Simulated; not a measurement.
# One crystal, many levels of theory: PbI2 (P-3m1), part 2 of 2

What gap does each level of theory give for PbI2 (P-3m1), and in what time?

Density functionals, hybrids and G0W0, plane waves, PAW. Known limits of the many-body steps: finite bands, screening cutoff and k mesh; no spin-orbit coupling in G0W0.

So far. Step 6 (PBE0 on the 6×6×2 mesh): Over mesh and listed points the gap is 3.555 eV, direct, at k = (0.000, 0.000, -0.500). PBE0 against HSE06: 3.555 − 2.917 = +0.638 eV, with the same mesh, files and cutoff, and both edges at the same k points. Step 7 (DDH-PBE0 on the 6×6×2 mesh): Over mesh and listed points the gap is 3.078 eV, direct, at k = (0.000, 0.000, 0.500). DDH-PBE0 against PBE0: 3.078 − 3.555 = −0.477 eV, with the same mesh, files and cutoff, and both edges at the same k points.

In doubt: masses and optical values from hybrid runs of this build are listed as unsure (step 9), which bears on the screening that GW takes from such a start.

## 8. G0W0@PBE, 6×6×2 mesh, 805 empty bands, screening to 200 eV

G0W0 replaces the xc potential by a self-energy built once from the orbitals of the start. Levels are corrected in the window of bands that the input names, at points of the mesh.

This step: G0W0 on PBE, plane waves, PAW.

Input file input.yaml:

```yaml
crystal:
  lattice:
    - [4.555, 0.0, 0.0]
    - [-2.2775, 3.9447457142, 0.0]
    - [0.0, 0.0, 6.977]
  atoms:
    - { symbol: Pb, position: [0.0, 0.0, 0.0] }
    - { symbol: I, position: [0.3333333333, 0.6666666667, 0.265] }
    - { symbol: I, position: [0.6666666667, 0.3333333333, 0.735] }
kpoints:
  mp_grid: { grid: [6, 6, 2] }
hamiltonian:
  xc: pbe
scf:
  occupations: { method: fixed }
gw:
  n_empty_bands: 805
  ecut_chi: 200.0
  qp_bands: [v2, c2]
  qp_kpoints: band_edges
  screening: { model: contour_deformation }
```

Run with:

```bash
dft run input.yaml --threads 3 --pin off --max-ram 92160MiB --backend cuda --events-out ev --progress --plain --runs-dir out --devices 1 --max-vram 13GiB  # rebuilt from the run's record
```

Numbers of over 12 decimals in the logs are rounded to 6 here.

The log of the run:

```text
GPUs: using 1 of 1 available (devices: 1).
[...]
GPU FFT provider: cuFFT
GPU libraries: cuBLAS 13.8.2, cuFFT 12.4.0, cuSOLVER 12.3.4
Crystal: 3 atoms, lattice volume = 125.365 Å³
Basis set: ecut = 420 eV, 2453 PW (Γ)
Bands: 29, of which v1, the nominal top of the filled ones, is band 24 counted from 1 (23 counted from 0)
Symmetry: 12 space group operations
[...]
k-points: 14 of 72
[...]
1    26      8.3310    -8.3270    -3.5672   -12.0476  0.7850     8.4847     8.4844  root
[...]
13    23      4.3867   -17.4043     1.7819   -14.6073  0.7476     3.3479     3.3715  root
    13    24      5.0779   -17.3909     1.1292   -15.2883  0.7630     4.0873     4.1046  root
    13    25      8.5345    -8.0406    -3.6389   -11.8026  0.7851     8.6578     8.6575  root
    13    26      8.5345    -8.0406    -3.6389   -11.8026  0.7851     8.6578     8.6575  root
[key lines of the parts left out:]
SCF converged after 6 iterations
Free energy (F): -26934.179902 eV
Fermi energy:    5.163079 eV
```

Elapsed: 95 s, on 1 × NVIDIA H100 80GB HBM3 (shared by 6 runs) with 3 threads of AMD EPYC 7R13 (Zen 3), shared host; peak memory 3 GiB; 2.8 min of CPU time.

Numbers from this step:

```
bands summed                                    : 829
RPA ε∞ on this mesh (eigenvalues)               : 4.655, 6.261, 6.261
plane waves in the screening matrix             : 797
G0W0 gap over the corrected points              : 3.220 eV
k of the valence top                            : 0, 0, -0.5
k of the conduction bottom                      : 0, 0, -0.5
starting gap on the mesh                        : 2.215 eV
Z at the valence top                            : 0.7667
Z at the conduction bottom                      : 0.7981
least direct G0W0 gap over the corrected points : 3.220 eV
```

Over 12 of 14 irreducible mesh points the G0W0 gap is 3.220 eV, direct, at k = (0.000, 0.000, -0.500). The PBE gap of this run on the mesh is 2.215 eV. The two states that bound the G0W0 gap lie that far apart at the start, so the correction of the gap is 3.220 − 2.215 = +1.005 eV.

## 9. G0W0@HSE06, 6×6×2 mesh, 374 empty bands, screening to 120 eV

This step: G0W0 on HSE06, plane waves, PAW.

input.yaml: that of step 8 with these lines changed.

```diff
@@ -12,3 +12,3 @@
 hamiltonian:
-  xc: pbe
+  xc: hse06
 scf:
@@ -16,4 +16,4 @@
 gw:
-  n_empty_bands: 805
-  ecut_chi: 200.0
+  n_empty_bands: 374
+  ecut_chi: 120
   qp_bands: [v2, c2]
```

The log of the run:

```text
GPUs: using 1 of 1 available (devices: 1).
[...]
GPU FFT provider: cuFFT
GPU libraries: cuBLAS 13.8.2, cuFFT 12.4.0, cuSOLVER 12.3.4
Crystal: 3 atoms, lattice volume = 125.365 Å³
Basis set: ecut = 420 eV, 2453 PW (Γ)
Bands: 29, of which v1, the nominal top of the filled ones, is band 24 counted from 1 (23 counted from 0)
Symmetry: 12 space group operations
[...]
k-points: 14 of 72
[...]
1    25      7.5830    -7.1901    -3.3252   -10.6017  0.8205     7.6694     7.6693  root
     1    26      8.5390    -8.0675    -3.3566   -11.5973  0.8098     8.7126     8.7122  root
[...]
13    23      3.7201   -17.4195     1.7029   -15.2518  0.7767     3.2519     3.2554  root
    13    24      4.5648   -17.4185     1.1274   -15.8208  0.7915     4.0917     4.0945  root
    13    25      8.7711    -7.7852    -3.4158   -11.3513  0.8098     8.9216     8.9213  root
    13    26      8.7711    -7.7852    -3.4158   -11.3513  0.8098     8.9216     8.9213  root
[key lines of the parts left out:]
Free energy (F): -26947.231812 eV
Fermi energy:    4.665567 eV
```

It took 60 s on 1 × NVIDIA H100 80GB HBM3 (shared by 6 runs) with 3 threads; peak memory 2.1 GiB; 85 s of CPU time.

Numbers from this step:

* bands summed: 398
* RPA ε∞ on this mesh (eigenvalues): 4.003, 5.117, 5.117
* plane waves in the screening matrix: 379
* G0W0 gap over the corrected points: 3.462 eV
* k of the valence top: 0, 0, -0.5
* k of the conduction bottom: 0, 0, -0.5
* starting gap on the mesh: 2.917 eV
* Z at the valence top: 0.7948
* Z at the conduction bottom: 0.8205
* least direct G0W0 gap over the corrected points: 3.462 eV

Over 11 of 14 irreducible mesh points the G0W0 gap is 3.462 eV, direct, at k = (0.000, 0.000, -0.500). The HSE06 gap of this run on the mesh is 2.917 eV. The two states that bound the G0W0 gap lie that far apart at the start, so the correction of the gap is 3.462 − 2.917 = +0.545 eV. G0W0@HSE06 against G0W0@PBE with 398 bands (a further run, in the table below): 3.462 − 3.137 = +0.325 eV, with the same mesh, files and cutoffs, and both edges at the same k points.

## 10. Gap and time by level

Each gap is the least one over the points named; times are wall times on shared hosts, not benchmarks. A G0W0 time includes the run's own self-consistent start. Runs with listed points see these and the mesh alone, so an edge that moves elsewhere is missed. Rows marked * are further runs, not shown as steps, whose inputs differ from the G0W0 step on the same start in the columns given; solver thresholds can differ too. Symmetry makes (0.000, 0.000, 0.500) and (0.000, 0.000, -0.500) one point.

| level | mesh | files, cutoff | bands summed, screening | points | gap (eV) | valence top | conduction bottom | least direct gap (eV) | time |
| --- | --- | --- | --- | --- | --- | --- | --- | --- | --- |
| LDA | 6×6×4 | soft_2 PAW, 420 eV | - | mesh and listed points | 2.036 | (0.000, 0.000, 0.500) | (0.000, 0.000, 0.500) | 2.036 | 4.9 s |
| PBE | 6×6×4 | soft_2 PAW, 420 eV | - | mesh and path | 2.216 | (0.000, 0.000, 0.500) | (0.000, 0.000, 0.500) | 2.216 | 11 s |
| PBE+SOC | 6×6×4 | soft_2 PAW, 420 eV | - | mesh and listed points | 1.432 | (0.000, 0.000, 0.500) | (0.000, 0.000, 0.500) | 1.432 | 6.4 s |
| HSE06 | 6×6×2 | soft_2 PAW, 420 eV | - | mesh and listed points | 2.917 | (0.000, 0.000, 0.500) | (0.000, 0.000, 0.500) | 2.917 | 28 s |
| PBE0 | 6×6×2 | soft_2 PAW, 420 eV | - | mesh and listed points | 3.555 | (0.000, 0.000, 0.500) | (0.000, 0.000, -0.500) | 3.555 | 25 s |
| DDH-PBE0 | 6×6×2 | soft_2 PAW, 420 eV | - | mesh and listed points | 3.078 | (0.000, 0.000, 0.500) | (0.000, 0.000, 0.500) | 3.078 | 47 s |
| G0W0@PBE* | 6×6×2 | soft_2 PAW, 420 eV | 156, 60 eV | 12 of 14 irreducible mesh points | 2.994 | (0.000, 0.000, -0.500) | (0.000, 0.000, -0.500) | 2.994 | 14 s |
| G0W0@PBE* | 6×6×2 | soft_2 PAW, 420 eV | 398, 120 eV | 12 of 14 irreducible mesh points | 3.137 | (0.000, 0.000, -0.500) | (0.000, 0.000, -0.500) | 3.137 | 35 s |
| G0W0@PBE | 6×6×2 | soft_2 PAW, 420 eV | 829, 200 eV | 12 of 14 irreducible mesh points | 3.220 | (0.000, 0.000, -0.500) | (0.000, 0.000, -0.500) | 3.220 | 95 s |
| G0W0@HSE06 | 6×6×2 | soft_2 PAW, 420 eV | 398, 120 eV | 11 of 14 irreducible mesh points | 3.462 | (0.000, 0.000, -0.500) | (0.000, 0.000, -0.500) | 3.462 | 60 s |

## 11. Summary of results

```json
{
  "LDA, over mesh and listed points": "2.036 eV",
  "PBE, over mesh and path": "2.216 eV",
  "PBE+SOC, over mesh and listed points": "1.432 eV",
  "HSE06, over mesh and listed points": "2.917 eV",
  "PBE0, over mesh and listed points": "3.555 eV",
  "DDH-PBE0, over mesh and listed points": "3.078 eV",
  "G0W0@PBE (829 bands, 6×6×2), over 12 of 14 irreducible mesh points": "3.220 eV",
  "G0W0@HSE06, over 11 of 14 irreducible mesh points": "3.462 eV",
  "known limits": "finite bands, screening cutoff and k mesh; no spin-orbit coupling in G0W0"
}
```

In words: The rows run from 1.432 eV (PBE+SOC) to 3.555 eV (PBE0). They differ in mesh, bands and screening cutoff of G0W0 and the points over which the gap was sought as well as in level, so only pairs that share these are like for like. PBE against LDA: 2.216 − 2.036 = +0.180 eV, with the same mesh, files and cutoff, and both edges at the same k points. PBE+SOC against PBE: 1.432 − 2.216 = −0.784 eV, with the same mesh, set of files (read in its fully relativistic form for the spin-orbit run) and cutoff, and both edges at the same k points. The spin-orbit run sees mesh and listed points alone, so its gap is an upper bound: the coupling can move an edge off these points, and the change over the zone, its sign included where it is small, is not known. PBE0 against HSE06: 3.555 − 2.917 = +0.638 eV, with the same mesh, files and cutoff, and both edges at the same k points. DDH-PBE0 against PBE0: 3.078 − 3.555 = −0.477 eV, with the same mesh, files and cutoff, and both edges at the same k points. G0W0@HSE06 against G0W0@PBE with 398 bands: 3.462 − 3.137 = +0.325 eV, with the same mesh, files and cutoffs, and both edges at the same k points. The dielectric-dependent hybrid took 0.163 of exact exchange, against 0.25 in PBE0. G0W0@PBE (829 bands, 6×6×2) moves the gap of its own start on the mesh by 3.220 − 2.215 = +1.005 eV, between the same two levels. Both edges that PBE shows over mesh and path lie at k points where levels were corrected. Levels at other points were not corrected, so a lower G0W0 gap elsewhere in the zone is not ruled out. G0W0@HSE06 moves the gap of its own start on the mesh by 3.462 − 2.917 = +0.545 eV, between the same two levels. Both edges that HSE06 shows over mesh and listed points lie at k points where levels were corrected. Levels at other points were not corrected, so a lower G0W0 gap elsewhere in the zone is not ruled out. What spin-orbit coupling does to the G0W0 levels was not computed, so no sum with the G0W0 gap is formed. For G0W0@PBE: from 156 bands and 60 eV to 829 bands and 200 eV the gap moves by 3.220 − 2.994 = +0.226 eV (rung by rung 2.994, 3.137, 3.220 eV); bands and screening cutoff rise together, so their parts are not told apart. A line in one over the bands through the two highest rungs gives 3.220 + (3.220 − 3.137) × 398 / (829 − 398) = 3.297 eV, and through the pair below 3.137 + (3.137 − 2.994) × 156 / (398 − 156) = 3.229 eV. The two differ by 0.068 eV, not under the 0.030 eV asked, so the law does not hold well over these rungs and the limit is not known. The other G0W0 rows are shown at one basis each (398 bands), so their distance from the limit is not known here. The G0W0 runs are scalar-relativistic. No pair of G0W0 runs that differ in the mesh alone is shown (6×6×2 is a supercell whose nearest images lie 14 Å apart), so the error from the mesh is not known here. G0W0@PBE runs of this series with other atomic data on the same mesh, not shown as steps, give 3.122 eV (hard PAW, 580 eV, 402 bands, screening to 120 eV; the table's row with the same empty bands and screening cutoff has 3.137 eV); where bands and cutoffs differ too, the part of the files is not isolated.

[Paths, hosts, dates, memory and timing lines, banners, echoed tables and standing remarks are left out of the program output.]

[Logs are printed without paths, hosts, clocks, repeated set-up lines and the standing remarks that a program may print on its own settings, such as how far it seeks lower states.]

[Runs of the session that timed out or met a known fault of the program may be left out.]

[Cells called generated may have been cut or substituted from an entry of the Crystallography Open Database or the Materials Project.]

[Hosts, paths, dates, database ids (printed as entryN), source tags and the programs' standing remarks are cut or masked in the printed files.]

[Where an RPA ε∞ is given, it is that of the G0W0 mesh and is not shown converged in it. Names of k-points follow the symmetry that the program found, which can be lower than the space group named. Band edges on a path are those of the sampled points; other points can move an edge, and change direct to indirect where valleys lie close.]

[Hybrid gaps are those of their k-mesh and are not shown converged in it.]
